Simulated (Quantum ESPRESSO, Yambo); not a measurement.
# AgBr (Bromargyrite): G0W0 with Yambo, start to end, part 2 of 3

Aim: the G0W0 gap of AgBr (Bromargyrite) on PBE, step by step.

Quantum ESPRESSO 7.5 and Yambo 5.3.0; PBE and many-body steps on it, plane waves. Known limits of the many-body steps: not at the basis limit; d shell near the gap, gap tends to lie low; no spin-orbit coupling; coarse k mesh.

So far. Step 2 (Ground state): The gap is indirect, with the least direct gap 1.87 eV higher. Step 3 (Bands along the symmetry lines): The gap is 0.676 eV, as in the run before at this level.

## 4. Empty states on the mesh, 4×4×4 mesh, 127 bands

Level of this step: DFT, PBE, plane waves, norm-conserving pseudopotentials (Quantum ESPRESSO).

The sums over transitions need many empty states on a uniform mesh; this step solves for them.

Input file pw.in:

```
&control
  calculation = 'nscf'
  prefix = 'x'
  outdir = 'o'
  pseudo_dir = 'pseudo'
/
&system
  ibrav = 0
  nat = 2
  ntyp = 2
  ecutwfc = 76.0
  nbnd = 127
  force_symmorphic = .true.
/
&electrons
  conv_thr = 1e-9
  electron_maxstep = 80
  diago_full_acc = .true.
  diago_thr_init = 5e-6
/
ATOMIC_SPECIES
  Ag 107.87 Ag.upf
  Br 79.904 Br.upf
CELL_PARAMETERS angstrom
  0.0000000000 2.8872500000 2.8872500000
  2.8872500000 0.0000000000 2.8872500000
  2.8872500000 2.8872500000 0.0000000000
ATOMIC_POSITIONS crystal
  Ag 0.0000000000 0.0000000000 0.0000000000
  Br 0.5000000000 0.5000000000 0.5000000000
K_POINTS automatic
  4 4 4 0 0 0
```

Started as:

```
$ OMP_NUM_THREADS=1 mpirun -n 4 pw.x -nk 4 -in pw.in > pw.out
```

The log of the run:

```text
[banner, memory and clock lines left out]
Program PWSCF v.7.5 starts

     Atomic positions and unit cell read from directory:
     o/x.save/

     Message from routine setup:
     using ibrav=0 with symmetry is DISCOURAGED, use correct ibrav instead

     G-vector sticks info

     bravais-lattice index     =            0
     lattice parameter (alat)  =       7.7161  a.u.
     unit-cell volume          =     324.8477 (a.u.)^3
     number of atoms/cell      =            2
     number of atomic types    =            2
     number of electrons       =        36.00
     number of Kohn-Sham states=          127
     kinetic-energy cutoff     =      76.0000  Ry
     charge density cutoff     =     304.0000  Ry
     Exchange-correlation= PBE
                           (   1   4   3   4   0   0   0)

     celldm(1)=   7.716107  celldm(2)=   0.000000  celldm(3)=   0.000000
     celldm(4)=   0.000000  celldm(5)=   0.000000  celldm(6)=   0.000000

     crystal axes: (cart. coord. in units of alat)
               a(1) = (   0.000000   0.707107   0.707107 )
               a(2) = (   0.707107   0.000000   0.707107 )
               a(3) = (   0.707107   0.707107   0.000000 )

     reciprocal axes: (cart. coord. in units 2 pi/alat)
               b(1) = ( -0.707107  0.707107  0.707107 )
               b(2) = (  0.707107 -0.707107  0.707107 )
               b(3) = (  0.707107  0.707107 -0.707107 )
     Pseudo is Norm-conserving + core correction, Zval = 19.0
     Generated using ONCVPSP code by D. R. Hamann
     Using radial grid of 1538 points,  6 beta functions with:
     Pseudo is Norm-conserving + core correction, Zval = 17.0
     Generated using ONCVPSP code by D. R. Hamann
     Using radial grid of 1098 points,  6 beta functions with:
     Ag               19.00   107.87000     Ag( 1.00)
     Br               17.00    79.90400     Br( 1.00)

     48 Sym. Ops., with inversion, found

   Cartesian axes

     site n.     atom                  positions (alat units)
         1        Ag     tau(   1) = (   0.0000000   0.0000000   0.0000000  )
         2        Br     tau(   2) = (   0.7071068   0.7071068   0.7071068  )

     number of k points=     8
                       cart. coord. in units 2pi/alat
        k(    1) = (   0.0000000   0.0000000   0.0000000), wk =   0.0312500
        k(    2) = (   0.1767767   0.1767767  -0.1767767), wk =   0.2500000
        k(    3) = (  -0.3535534  -0.3535534   0.3535534), wk =   0.1250000
[...]
k(    7) = (  -0.7071068   0.0000000   0.0000000), wk =   0.0937500
        k(    8) = (  -0.7071068   0.3535534   0.0000000), wk =   0.1875000

     Dense  grid:    29123 G-vectors     FFT dimensions: (  45,  45,  45)

     The potential is recalculated from file :
     o/x.save/charge-density

     Starting wfcs are   19 randomized atomic wfcs +  108 random wfcs

     Band Structure Calculation

     End of band structure calculation

          k = 0.0000 0.0000 0.0000 (  3695 PWs)   bands (ev):

   -80.6914 -51.2099 -51.2099 -51.2095 -51.2095 -51.2095 -44.2126 -44.2126
   -44.2126  -5.5764   6.6719   6.6719   6.6719   6.6726   6.6726   7.5251
     7.5251   7.5251  10.0695  19.3263  19.3263  19.3263  20.6109  21.1269
[...]
[... 4 further rows ...]
[...]
95.1618  97.2213  97.2213  97.2213  98.5735  98.5735  98.5735

          k = 0.1768 0.1768-0.1768 (  3647 PWs)   bands (ev):

[...]
[... 4 further rows ...]
[...]
98.5011 100.1631 100.8264 100.8264 100.9484 102.3110 102.3111

          k =-0.3536-0.3536 0.3536 (  3648 PWs)   bands (ev):

[...]
66.0470  66.8333  67.2346  67.8987  68.3265  68.3265  70.0729  70.0729
     [... 4 further rows ...]
    95.2576  95.3623  95.4875  95.4875  96.9236  96.9236  97.4245  97.4245
    98.2238  98.2238  98.8379  99.1181  99.6655 100.1354 101.9181

          k = 0.3536 0.0000 0.0000 (  3615 PWs)   bands (ev):

     [... further k-points ...]

     highest occupied, lowest unoccupied level (ev):     9.3930   10.0695

     XML data file, pseudopotentials, collected wavefunctions
```

Wall time 8.4 s (4 MPI ranks of Arm Neoverse V1, shared host); peak memory 0.35 GiB.

Numbers from this step:

- gap: 0.6765 eV
- k of the valence top: 0, 0, -0.5
- k of the conduction bottom: 0, 0, 0
- least direct gap: 2.544 eV
- k points computed: 8
- lowest point of the top converged band, above the valence top: 89.1805 eV

On this mesh the gap is 0.676 eV.

## 5. Conversion and set-up

This step: Yambo 5.3.0; conversion and set-up on PBE, plane waves, norm-conserving pseudopotentials.

The states are converted to the many-body program's format and the q mesh is built.

Started as:

```
$ (cd o/x.save; p2y > p2y.log; mv SAVE ../..); yambo > setup.log
```

The log of the run:

```text
 Yambo, version 5.3.0

 [02] CORE Variables Setup
 =========================

  [02.01] Unit cells
  ==================

  Cell kind             :  FCC
  Atoms in the cell     :  Ag  Br
  number of Ag atoms    :  1
  number of Br atoms    :  1

  List of atomic masses
  Mass of Ag    :  107.8700
  Mass of Br    :  79.90400

  List of atomic coordinates    : [cc]
  Ag1       :  0.000000  0.000000  0.000000  order 1
  Br1       :  5.456112  5.456112  5.456112  order 2

  Alat factors          :  5.456112  5.456112  5.456112 [a.u.]
  Direct lattice volume :  324.8477 [a.u.]
  Direct lattice vectors:  A[ 1 ]  A[ 2 ]  A[ 3 ]
   A[ 1 ]:  0.000000  1.000000  1.000000  [iru]
   0.000000  5.456112  5.456112  [cc]
   A[ 2 ]:  1.000000  0.000000  1.000000  [iru]
   5.456112  0.000000  5.456112  [cc]
   A[ 3 ]:  1.000000  1.000000  0.000000  [iru]
   5.456112  5.456112  0.000000  [cc]

  Recip. lattice volume :  0.763589 [a.u.]
  Recip. lattice vectors:  B[ 1 ]  B[ 2 ]  B[ 3 ]
   B[ 1 ]: -0.500000  0.500000  0.500000  [iku]
  -0.575793  0.575793  0.575793  [cc]
   B[ 2 ]:  0.500000 -0.500000  0.500000  [iku]
   0.575793 -0.575793  0.575793  [cc]
   B[ 3 ]:  0.500000  0.500000 -0.500000  [iku]
   0.575793  0.575793 -0.575793  [cc]

  [02.02] Symmetries
  ==================

  Inversion symmetry    : yes
  Spatial inversion     : yes
  Inversion index       :  25
  K-space Time-reversal : no
  Magnetic symmetries   : no
  Group table correct   : yes
  Symmetries units      :  [cc]

   [S  1]:   1.0000     -0.31888E-16 -0.31888E-16 -0.31888E-16   1.0000      0.31888E-16  0.31888E-16  0.31888E-16   1.0000
   [S  2]:  -1.0000      0.31888E-16 -0.31888E-16  0.31888E-16  -1.0000      0.31888E-16 -0.31888E-16 -0.31888E-16   1.0000
   [S  3]:  -1.0000     -0.31888E-16  0.31888E-16  0.31888E-16   1.0000     -0.31888E-16 -0.31888E-16  0.31888E-16  -1.0000
[...]
[... 36 further rows ...]
   [S 47]: -0.31888E-16   1.0000      0.31888E-16  0.31888E-16 -0.31888E-16  -1.0000       1.0000      0.31888E-16 -0.31888E-16
   [S 48]: -0.31888E-16  -1.0000     -0.31888E-16  0.31888E-16  0.31888E-16   1.0000       1.0000     -0.31888E-16  0.31888E-16

  [02.03] Reciprocal space
  ========================

  nG shells         :  309
  nG charge         :  29123
  nG WFs            :   4439
  nC WFs            :   3695
  G-vecs. in first 30 shells:  [ Number ]
     1    9   15   27   51   59   65   89  113
    137   169   181   229   259   283   307   331   339
    387   411   459   531   537   561   609   645   701
    725   749   821
  ...
  Shell energy in first 30 shells:  [ mHa ]
    0.00000      497.307      663.076      1326.15      1823.46      1989.23      2652.30      3149.61      3315.38
    3978.46      4475.76      5304.61      5801.91      5967.68      6630.76      7128.07      7293.83      7956.91
[...]
BZ  K-points                                      :   64

  K/Q-points units:
  rlu = crystal or reduced units; cc = cartesian coordinates; iku = interal k-units

  K [1]          [rlu]:  0.000000  0.000000  0.000000
         WF components:   3695
  K [2]          [rlu]:  0.50833E-17  0.50833E-17  0.25000
         WF components:   3647
  K [3]          [rlu]: -0.10167E-16 -0.10167E-16 -0.50000
         WF components:   3648
  K [4]          [rlu]:  0.37208E-17  0.25000      0.25000
         WF components:   3615
  K [5]          [rlu]:  0.15450E-17  0.25000     -0.50000
         WF components:   3637
  [... 2 further k-points ...]
  K [8]          [rlu]:  0.250000 -0.500000 -0.250000
         WF components:   3636

  [02.05] Energies & Occupations
  ==============================

  [X] === General ===
  [X] Electronic Temperature                        :  0.000000  0.000000 [eV K]
  [X] Bosonic    Temperature                        :  0.000000  0.000000 [eV K]
  [X] Finite Temperature mode                       : no
  [X] El. density                                   :  0.74786E+24 [cm-3]
  [X] Fermi Level                                   :  9.392987 [eV]

  [X] === Gaps and Widths ===
  [X] Conduction Band Min                           :  0.676466 [eV]
  [X] Valence Band Max                              :  0.000000 [eV]
  [X] Filled Bands                                  :  18
  [X] Empty Bands                                   :   19  127
  [X] Direct Gap                                    :  2.544364 [eV]
  [X] Direct Gap localized at k                     :  1
  [X] Indirect Gap                                  :  0.676466 [eV]
  [X] Indirect Gap between kpts                     :  3  1
  [X] Last valence band width                       :  2.238986 [eV]
  [X] 1st conduction band width                     :  4.251732 [eV]

  E @ K [1]:  [eV]
  -90.08440 -60.60284 -60.60284 -60.60251 -60.60251 -60.60251 -53.60556 -53.60556
  -53.60556 -14.96934  -2.72106  -2.72106  -2.72106  -2.72037  -2.72037  -1.86790
   -1.86790  -1.86790   0.67647   9.93330   9.93330   9.93330  11.21786  11.73395
[...]
occ @ K [1]
[...]
E @ K [2]:  [eV]
[...]
occ @ K [2]
[...]
E @ K [3]:  [eV]
[...]
occ @ K [3]
[...]
E @ K [4]:  [eV]
[...]
occ @ K [4]
[...]
E @ K [5]:  [eV]
[...]
occ @ K [5]
[...]
[... 2 further k-points ...]
  E @ K [8]:  [eV]
[...]
occ @ K [8]
[...]
0.000000  0.000000  0.000000  0.000000  0.000000  0.000000  0.000000  0.000000
   0.000000  0.000000  0.000000  0.000000  0.000000  0.000000  0.000000  0.000000

 [03] Transferred momenta grid and indexing
 ==========================================

 IBZ Q-points                                      :   8
 BZ  Q-points                                      :   64

 K/Q-points units:
 rlu = crystal or reduced units; cc = cartesian coordinates; iku = interal k-units

 Q [1]          [rlu]:  0.000000  0.000000  0.000000
 Q [2]          [rlu]:  0.87369E-17  0.87369E-17  0.25000
 Q [3]          [rlu]: -0.17474E-16 -0.17474E-16 -0.50000
[...]
Q [7]          [rlu]: -0.74416E-17 -0.50000     -0.50000
 Q [8]          [rlu]:  0.250000 -0.500000 -0.250000

  [03.01] X indexes
  =================

   [03.01.01] Sigma indexes
   ========================

 [06] Game Over & Game summary
```

(Part 2 of 3 ends here.)

[Paths, hosts, dates, memory and timing lines, banners, echoed tables and standing remarks are left out of the program output.]

[Logs are printed without paths, hosts, clocks, repeated set-up lines and the standing remarks that a program may print on its own settings, such as how far it seeks lower states.]

[Runs of the session that timed out or met a known fault of the program may be left out.]

[Hosts, paths, dates, database ids (printed as entryN), source tags and the programs' standing remarks are cut or masked in the printed files.]
